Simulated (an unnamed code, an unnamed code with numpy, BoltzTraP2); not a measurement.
# What limits the mobility in ZnO (zincite), part 2 of 2

Estimate the carrier mobilities of ZnO (zincite) from masses, dielectric constants, phonons and deformation potentials.

unnamed code; DFT LDA, scalar-relativistic, plane waves, PAW.

So far, mean eps_inf: step 5 (zone-centre phonons and dielectric response) 5.25.

### Step 6. Models fed with these numbers (continued)

Parabolic valleys; elastic rates added, polar scattering with in-scattering (Rode's ladder). Holes at 300 K, model:

```
n = N_ionised (cm^-3)  mobility (cm²/Vs)  |S| (uV/K)  conductivity (S/cm)  power factor (uW/cm K²)
              1.00e15               23.9        1176              0.00382                  0.00529
              1.00e16               23.7         978                0.038                   0.0363
              1.00e17               22.8         781                0.366                    0.223
              1.00e18               19.2         589                 3.08                     1.07
              1.00e19               12.8         402                 20.4                      3.3
              1.00e20               9.24         210                  148                      6.5
```

Isotropic Froehlich model, one effective LO mode; binding, v, w, mass and radius near 0 K, while the mobility takes v and w at 300 K. Polarons, by row:

```
 carrier  Froehlich alpha  alpha hw (meV)  Feynman binding energy (meV)     v     w  model mass v²/w² (band masses)  radius (Å)  Hellwarth mobility at 300 K (cm²/Vs)
electron            0.524            33.8                          34.2     3  2.88                            1.09        73.6                                   604
    hole             1.93             124                           128  3.19  2.68                            1.41        10.1                                  8.24
```

300 K, model. Mobility against carriers; values in cm²/Vs:

```
carriers (cm^-3)  electron, mobility  hole, mobility
          1.0e15                1350            23.9
          1.0e16                1280            23.7
          1.0e17                1030            22.8
          1.0e18                 619            19.2
          1.0e19                 429            12.8
          1.0e20                 438            9.24
```

Models at n = N_ionised = 1e16 cm^-3; no intervalley or optical deformation scattering. Table of electron mobility by temperature; values in cm²/Vs:

```
temperature (K)  Hellwarth polaron  acoustic  polar optical  impurity  total
            100              36900     5.3e5          2.6e5     24100  18900
            150               4370     2.9e5          21300     37100  10600
            200               1590     1.9e5           5710     51400   4430
            300                604     1.0e5           1380     82500   1280
            400                378     66500            649     1.2e5    625
            500                285     47600            412     1.5e5    403
            700                204     28700            251     2.3e5    247
```

Models at n = N_ionised = 1e16 cm^-3; no intervalley or optical deformation scattering. The hole mobility by temperature; values in cm²/Vs:

```
temperature (K)  Hellwarth polaron  acoustic  polar optical  impurity  total
            100                509      1900           4890      3800    775
            150               59.8      1040            400      6250    249
            200               21.6       673            107      8950   87.4
            300               8.24       366           25.9     15000   23.7
            400               5.21       238           12.2     21700   11.5
            500               3.98       170           7.73     29000   7.35
            700               2.93       103            4.7     45100   4.47
```

Formulas: α = (e²/4πε₀ħ)(1/ε∞ − 1/ε₀)√(m/2ħω) with the density-of-states mass of one valley; Feynman's variational v and w at temperature (Ōsaka), with Hellwarth's mobility on the conductivity mass; acoustic rate ∝ D² kT g(E)/C; Brooks–Herring impurities; elastic rates added at each energy, and the polar term solved with its in-scattering on Rode's ladder of energies E ± ħω; hydrogenic level 13.6 eV · m/ε₀² on the conductivity mass. The relaxation-time rows were computed again from the same inputs, since a first pass had left out the in-scattering and read low.

The models took:

| Quantity | Value |
| --- | --- |
| masses from | DFT LDA, scalar-relativistic, plane waves, PAW  |
| coupling from | DFT LDA, scalar-relativistic, plane waves, PAW  |
| ε∞ | 5.255  |
| ε static | 10.8  |
| LO energy | 64.46 meV, effective (Hellwarth-Biaggio B) |
| longitudinal modulus | 200.8 GPa |
| potential reference | electrostatic potential at the nuclei  |
| electron DOS mass | 0.136 m_e, one valley and band |
| electron conductivity mass | 0.136 m_e |
| electron valleys or bands | 1  |
| electron deformation potential | 4.19 eV (0.5 at least) |
| hole DOS mass | 1.85 m_e, one valley and band |
| hole conductivity mass | 1.97 m_e |
| hole valleys or bands | 2  |
| hole deformation potential | 2.6 eV (0.5 at least) |

### Step 7. What came out

- electron polaron: α = 0.524, binding 34.2 meV, Hellwarth mobility (polar modes) 604 cm²/Vs at 300 K
- hole polaron: α = 1.93, binding 128 meV, Hellwarth mobility (polar modes) 8.24 cm²/Vs at 300 K
- electron mobility, model, 300 K, 1e17 cm⁻³: 1030 cm²/Vs
- hole mobility, model, 300 K, 1e17 cm⁻³: 22.8 cm²/Vs
- electron hydrogenic level: 15.9 meV, effective-mass donor or acceptor, conductivity mass and static constant
- electron bohr radius: 42 Å
- Fröhlich estimate of the gap shift: -157.8 meV, zero-point, weak-coupling estimate

In words: The relaxation-time mobilities include in-scattering, computed again from the inputs after a first pass without it. The electron couples weakly to the polar modes (α under 1), and a band picture holds. The hole couples with intermediate strength, and forms a large polaron of raised mass. The continuum model cannot tell whether a carrier traps itself on a few atoms, as holes do in many halides and oxides. Two models stand side by side: the polaron model dresses the carrier and counts polar modes alone, while the relaxation-time model keeps the bare mass and adds acoustic and impurity scattering, so their mobilities need not agree. Hellwarth's formula also reads low where kT is well under the phonon energy, by about 3kT/2ħω. For electrons at 300 K and 1e16 cm⁻³ the polar optical scattering limits the model's mobility. For holes at 300 K and 1e16 cm⁻³ the polar optical scattering limits the model's mobility. These are closed-form models on parabolic, isotropic bands, good for trends. They leave out intervalley, optical deformation and piezoelectric scattering, so where polar coupling is weak the mobilities can be several times too high, for holes up to ten times. Semilocal functionals usually give gaps that are too small, and light masses that are too light along with them. The cell is held at the given size, where this functional leaves a pressure of -7.1 GPa; gaps, masses and elastic constants belong to that cell. Heavy hole masses rest on level differences of a few meV, which the changing plane-wave count disturbs at this cutoff; they can be off by a quarter.

Calculation against experiment:

```
                  quantity  measured              LDA
band gap (direct gap) (eV)       3.4  0.73 (-2.67 eV)
```

Measured values from arxiv:0805.4641 (2008).

How well it matches: The band gap is off by -2.67 eV: a clear miss. Local and semilocal functionals usually give gaps below the measured ones. Zero-point and thermal motion shift the measured gap.

Measured cost of this study's runs, whether or not they are used above (unnamed code, LDA, ZnO, 4 atoms, k-mesh 9×9×6, cutoff 420 eV), all on 4 threads of Arm Neoverse V2, shared host:

| run | wall time |
| --- | --- |
| relaxation of atoms | 5.2 s |
| SCF and states at listed k-points, from a saved state | 3.4 s |
| DFPT phonons | 52 s |

[Launcher and loader lines and one remark on files are left out of these logs.]

[Logs are printed without paths, hosts, clocks, repeated set-up lines and the standing remarks that a program may print on its own settings, such as how far it seeks lower states.]

[Hosts, paths, dates, database ids (printed as entryN), source tags and the programs' standing remarks are cut or masked in the printed files.]
